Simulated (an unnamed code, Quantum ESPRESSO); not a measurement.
# HoP: vibrational entropy S against temperature, fitted and tested on a withheld row

System: HoP, 1 Ho and 1 P in the cell, space group Fm-3m. Cell as run: a = 3.923, b = 3.923, c = 3.923 Å, angles 60.0, 60.0, 60.0°, 2 atoms.

Method: DFT PBEsol, scalar-relativistic, plane waves, PseudoDojo norm-conserving, 4f in core pseudopotentials (Quantum ESPRESSO 7.5). Settings shared by all rows: cutoff 42 Ry, 12×12×12 k-mesh, Gaussian occupations, smearing width 0.02 Ry, 4×4×4 q-mesh, acoustic sum rule “crystal”, DOS mesh 14×14×14. The files freeze the 4f shell of Ho into the core, so its moment is left out. These are harmonic frequencies at zero temperature: anharmonic shifts and linewidths and thermal expansion are left out. Spin-orbit coupling is left out, which can matter for the heavy elements here. The 4f electrons are frozen in the core as for a trivalent ion, in files made for PBE, so their moments and any magnetic order are left out. The relaxation ran at 42 Ry, under the 50 Ry recommended for these files; the stress of so short a basis can leave the cell about one per cent too small. The cutoff lies under the value recommended for these files.

Harmonic thermodynamic functions per atom, summed over the density of states scaled to three modes an atom; melting is ignored.

Results; the value marked ? is withheld:

```csv
temperature (K),vibrational entropy S (J/mol-atom/K)
0,0.00
50,2.96
100,9.94
200,22.27
300,31.20
400,37.93
500,?
600,47.72
700,51.49
800,54.78
900,57.69
1000,60.29
```

Choose a law, fit it, and give the withheld vibrational entropy S (temperature = 500 K).

**Law.** At high temperature the harmonic entropy is S = 3R [ln(T/θ₀) + 1] + b/T², with kθ₀ the geometric mean of ħω, so S − 3R ln T is a straight line in 1/T² (3R = 24.943 J/(mol K), T in K). Only rows from 300 K up are used. In symbols, S − 3R ln T = c0 + c1 (10⁴/T²), with vibrational entropy S in J/mol-atom/K.

**Fit.** Least squares on 7 rows: the means are 0.0371096 for 10⁴/T² and -111.757 for S − 3R ln T; the sums about the means are Sxx = 0.00829651 and Sxy = 0.0771138. So c1 = Sxy/Sxx = 9.2947 and c0 = -111.757 − c1 × 0.0371096 = -112.102.

```csv
temperature (K),10⁴/T²,S − 3R ln T,computed,fit,computed − fit
300,0.11111,-111.0717,31.20,31.202,-0.002
400,0.0625,-111.5175,37.93,37.926,0.004
600,0.027778,-111.8412,47.72,47.717,0.003
700,0.020408,-111.9162,51.49,51.494,-0.004
800,0.015625,-111.9569,54.78,54.780,0.000
900,0.012346,-111.9849,57.69,57.688,0.002
1000,0.01,-112.0129,60.29,60.294,-0.004
```

The intercept is 3R (1 − ln θ₀), so θ₀ = exp(1 − c0/3R) = 243 K, or 169 cm⁻¹.

**Prediction.** At temperature = 500 K, 10⁴/T² = 0.04, the fit gives S − 3R ln T = -111.7302, so the law predicts 43.283 J/mol-atom/K. The computed value is 43.29 J/mol-atom/K, within one unit of its last digit of the prediction. The row lies between fitted rows, so this is an interpolation.

Wall times in the study that this comes from, which may hold more runs than are used here (PBEsol, HoP, 2 atoms, k-mesh 12×12×12, cutoff 42 Ry, q-mesh 4×4×4), on shared hosts:

| program | run | hardware | wall time |
| --- | --- | --- | --- |
| Quantum ESPRESSO's ph.x | phonons by linear response | 4 MPI ranks of Arm Neoverse V2 | 32 min |
| Quantum ESPRESSO's matdyn.x | phonon density of states, Eliashberg function | 1 thread of Arm Neoverse V2 | 10 s |

Each time is that of one step. Some steps read the files of earlier runs, which need not all be listed here.

[Host names and launcher messages were left out of these logs when they were recorded.]

[Logs are printed without paths, hosts, clocks, repeated set-up lines and the standing remarks that a program may print on its own settings, such as how far it seeks lower states.]

[Hosts, paths, dates, database ids (printed as entryN), source tags and the programs' standing remarks are cut or masked in the printed files.]
